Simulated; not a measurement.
# TePb (Fm-3m) under uniaxial strain along [110], part 3 of 3

Wanted: the shifts of the zone-centre modes of TePb (Fm-3m) with strain.

DFT PBE, scalar-relativistic, plane waves, PAW; PAW set soft_1.

So far, highest optical mode at the zone centre (no LO-TO term) (cm⁻¹): step 4 (zone-centre response at rest) 25.4; step 6 (strain 4 %) 26.7.

**7. A member of the series: uniaxial strain of -4 % along [110] (continued)**

The steps of the relaxation:

```
step  energy less that of the first step (eV)  largest force component (eV/Å)  pressure (GPa)  volume (Å³)
   1                                   0.0000                          0.0000            0.90        69.32
   2                                  -0.0006                          0.0000            0.60        69.79
   3                                  -0.0006                          0.0000            0.62        69.75
  4*                                  -0.0006                          0.0000            0.62        69.75
```

Relaxation steps marked * repeat the geometry before them on a plane-wave basis chosen anew for their cell, so energy and pressure can jump there.

Forces are held to the 8 operations that the run works with; a distortion that breaks them can't arise in this run.

```csv
"conventional cell, symmetrised",before,after,change
a (Å),4.459,4.459,-0.0 %
b (Å),4.730,4.760,+0.6 %
c (Å),6.572,6.573,+0.0 %
volume (Å³/atom),34.66,34.88,+0.6 %
```

The relaxed structure:

```xyz
2
Lattice="-0.1061 3.2595 3.2863 3.2595 -0.1061 3.2863 3.1533 3.1533 0.0000" Properties=species:S:1:pos:R:3 pbc="T T T"
Te    3.1533    3.1533    3.2863
Pb    0.0000    0.0000    0.0000
```

Numbers from this step:

```
pressure          : 0.6216 GPa
gap on the k-mesh : 0.4651 eV
volume per atom   : 34.88 Å³
```

The forces vanish by symmetry.

**8. Modes of this member: uniaxial strain of -4 % along [110]**

The zone-centre modes follow for uniaxial strain of -4 % along [110].

input.yaml reads:

```yaml
crystal:
  lattice:
    - [-0.106140652, 3.2594621715, 3.2863126265]
    - [3.2594621715, -0.106140652, 3.2863126265]
    - [3.1533215195, 3.1533215195, 0.0]
  atoms:
    - { symbol: Te, position: [0.5, 0.5, 0.5] }
    - { symbol: Pb, position: [0.0, 0.0, 0.0] }
kpoints:
  mp_grid: { grid: [16, 16, 16] }
hamiltonian:
  xc: pbe
  pseudopotentials: { kind: paw, paw: { folder: soft_1 } }
scf:
  occupations: { method: fixed }
output:
  eigenvalues: true
phonons:
  method: dfpt
```

Started as:

```bash
> dft run input.yaml --threads 4 --pin off --max-ram 10240MiB --backend cpu --events-out ev --progress --plain --runs-dir out
```

Numbers of over 12 decimals in the logs are rounded to 6 here.

Log:

```text
[...]
Crystal: 2 atoms, lattice volume = 69.754 Å³
Basis set: ecut = 420 eV, 1371 PW (Γ), exchange–correlation on 64×64×64 points (8 copies of the dense FFT grid, shifted against one another)
Bands: 19, of which v1, the nominal top of the filled ones, is band 15 counted from 1 (14 counted from 0)
Symmetry: 8 space group operations
k-points: 1098 of 4096 (irreducible under 4 space group operations)
[...]
k-point 1: bands = [... 11 lower, 2.4567, 6.7621, 7.1006, 7.3165, 11.9821, 12.0690, 12.2813, 13.8784]
  k-point 2: bands = [... 11 lower, 2.1950, 6.8005, 7.1497, 7.3847, 11.4704, 11.6361, 11.8214, 14.0855]
  k-point 1097: bands = [... 11 lower, 1.0312, 4.0334, 5.3702, 5.9843, 11.7544, 13.5421, 13.7660, 14.6736]
[...]
ASR residual: 3.823e-4 → 0.000e0 eV/Å²; symmetrization residual: 2.733e-5 eV/Å²
  ASR residual per site (eV/Å²): 3.82e-4 3.73e-5
  Γ frequencies (cm⁻¹): 0.00 0.00 0.00 16.18 23.10 47.84
[...]
[key lines of the parts left out:]
SCF converged after 9 iterations
Free energy (F): -18889.684110 eV
Fermi energy:    8.396535 eV
```

It took 2.1 min on 4 threads of Arm Neoverse V2, shared host; peak memory 3.6 GiB; 8 min of CPU time.

This step gave:

| Quantity | Value |
| --- | --- |
| sum-rule residual before enforcement | 3.82e-4 eV/Å² |
| highest optical mode at the zone centre (no LO-TO term) | 47.84 cm⁻¹ |
| lowest optical zone-centre mode | 16.18 cm⁻¹ |

Without the LO-TO term. Patterns of degenerate modes are one choice out of their space. The modes at Γ (shares of kinetic energy by element, %):

```
mode  frequency (cm⁻¹)  symmetry  Te %  Pb %
   1               0.0  acoustic    38    62
   2               0.0  acoustic    38    62
   3               0.0  acoustic    38    62
   4              16.2       B2u    62    38
   5              23.1       B1u    62    38
   6              47.8       B3u    62    38
```

Displacements in mode 4 (16.2 cm⁻¹), the largest set to 1:
```
Te1 -1.00  1.00  0.00
Pb2  0.62 -0.62  0.00
```

Displacements in mode 6 (47.8 cm⁻¹), the largest set to 1:
```
Te1  1.00  1.00  0.00
Pb2 -0.62 -0.62  0.00
```

Without the LO-TO term the lowest optical mode is real, 16.2 cm⁻¹, and the highest lies at 47.8 cm⁻¹.

For the highest optical mode at the zone centre (no LO-TO term), step 4 gave 25.4 cm⁻¹; this run, with strain -4 %, gives 47.8 cm⁻¹ (+89 %).

**9. The series together**

The members are set side by side, also those not shown above.

Stress is positive in compression; energies are extrapolated to zero smearing, and E0 is that at rest; imaginary frequencies occur in the series; the edges not held and the atoms are relaxed in each cell. State of the crystal along the series:

```csv
strain (%),stress along the axis (GPa),free strain along [-110] (%),free strain along [001] (%),E - E0 (meV/atom),gap on mesh (eV)
-4,1.863,2.463,0.04879,8.29,0.4651
-3,1.385,1.83,0.04564,4.62,0.5689
-2,0.9166,1.209,0.0368,2.036,0.6657
-1,0.4557,0.6003,0.02246,0.5054,0.7544
0,0.004473,0,0,0,0.8344
1,-0.4449,-0.5748,-0.01808,0.4879,0.7709
2,-0.8845,-1.141,-0.04826,1.945,0.7027
3,-1.317,-1.694,-0.0843,4.345,0.6321
4,-1.744,-2.23,-0.1242,7.661,0.5612
```

Without the LO-TO term; optical modes are counted from below at rest and tracked from member to member by their patterns, and modes that stay within 0.3 cm⁻¹ of each other stand once; labels, where given, are those at rest; imaginary frequencies occur in the series; the edges not held and the atoms are relaxed in each cell. Optical modes along the series:

| strain (%) | optical mode 1 T1u, moving along [110] (cm⁻¹) | optical mode 2 T1u, moving along [001] (cm⁻¹) | optical mode 3 T1u, moving along [-110] (cm⁻¹) |
| --- | --- | --- | --- |
| -4 | 47.84 | 23.1 | 16.18 |
| -3 | 43.71 | 23.85 | 19.69 |
| -2 | 38.85 | 24.46 | 22.18 |
| -1 | 32.95 | 24.94 | 24 |
| 0 | 25.36 | 25.36 | 25.36 |
| 1 | 13.39 | 25.49 | 26.15 |
| 2 | -17.28 | 25.65 | 26.66 |
| 3 | -28.1 | 25.73 | 26.84 |
| 4 | -35.94 | 25.69 | 26.68 |

Value and slope at zero strain of a cubic (a lower polynomial where under five rows exist) through the rows within 2 % of rest. Slopes at rest:

```csv
mode,frequency (cm⁻¹),shift per percent of strain (cm⁻¹),shift per GPa of compressive stress (cm⁻¹)
"optical mode 2 T1u, moving along [001]",25.3,0.27,-0.59
"optical mode 3 T1u, moving along [-110]",25.3,1.06,-2.35
```

**10. What came out**

- members: 9
- highest optical mode at the zone centre (no LO-TO term), at rest: 25.36 cm⁻¹
- Young’s modulus along [110]: 45.0 GPa
- optical mode 2 T1u, moving along [001], shift per percent: 0.27 cm⁻¹
- optical mode 3 T1u, moving along [-110], shift per percent: 1.06 cm⁻¹

What this shows: The stress changes by 0.45 GPa for each percent, a Young’s modulus of 45 GPa along [110]. For each percent the free edges respond with -0.59 % along [-110] and -0.02 % along [001]. The strain lowers the symmetry: the level at 25.4 cm⁻¹ splits, into 47.8, 23.1 and 16.2 cm⁻¹ at -4 %. Within 2 % of rest optical mode 2 T1u, moving along [001] and optical mode 3 T1u, moving along [-110] bend away from a straight line, so a single slope holds only near rest. A mode is imaginary at strain (%) 2, 3 and 4, where this structure is not a minimum. With the field response the log warns that the k mesh is coarse for the force constants too, so the frequencies are to be taken as unconverged. These are harmonic frequencies at zero temperature: anharmonic shifts, linewidths and thermal expansion are left out. Spin-orbit coupling is left out, which can matter for the heavy elements here. Only the zone centre was solved, so an instability at another wavevector cannot show here.

[Logs are printed without paths, hosts, clocks, repeated set-up lines and the standing remarks that a program may print on its own settings, such as how far it seeks lower states.]

[Hosts, paths, dates, database ids (printed as entryN), source tags and the programs' standing remarks are cut or masked in the printed files.]
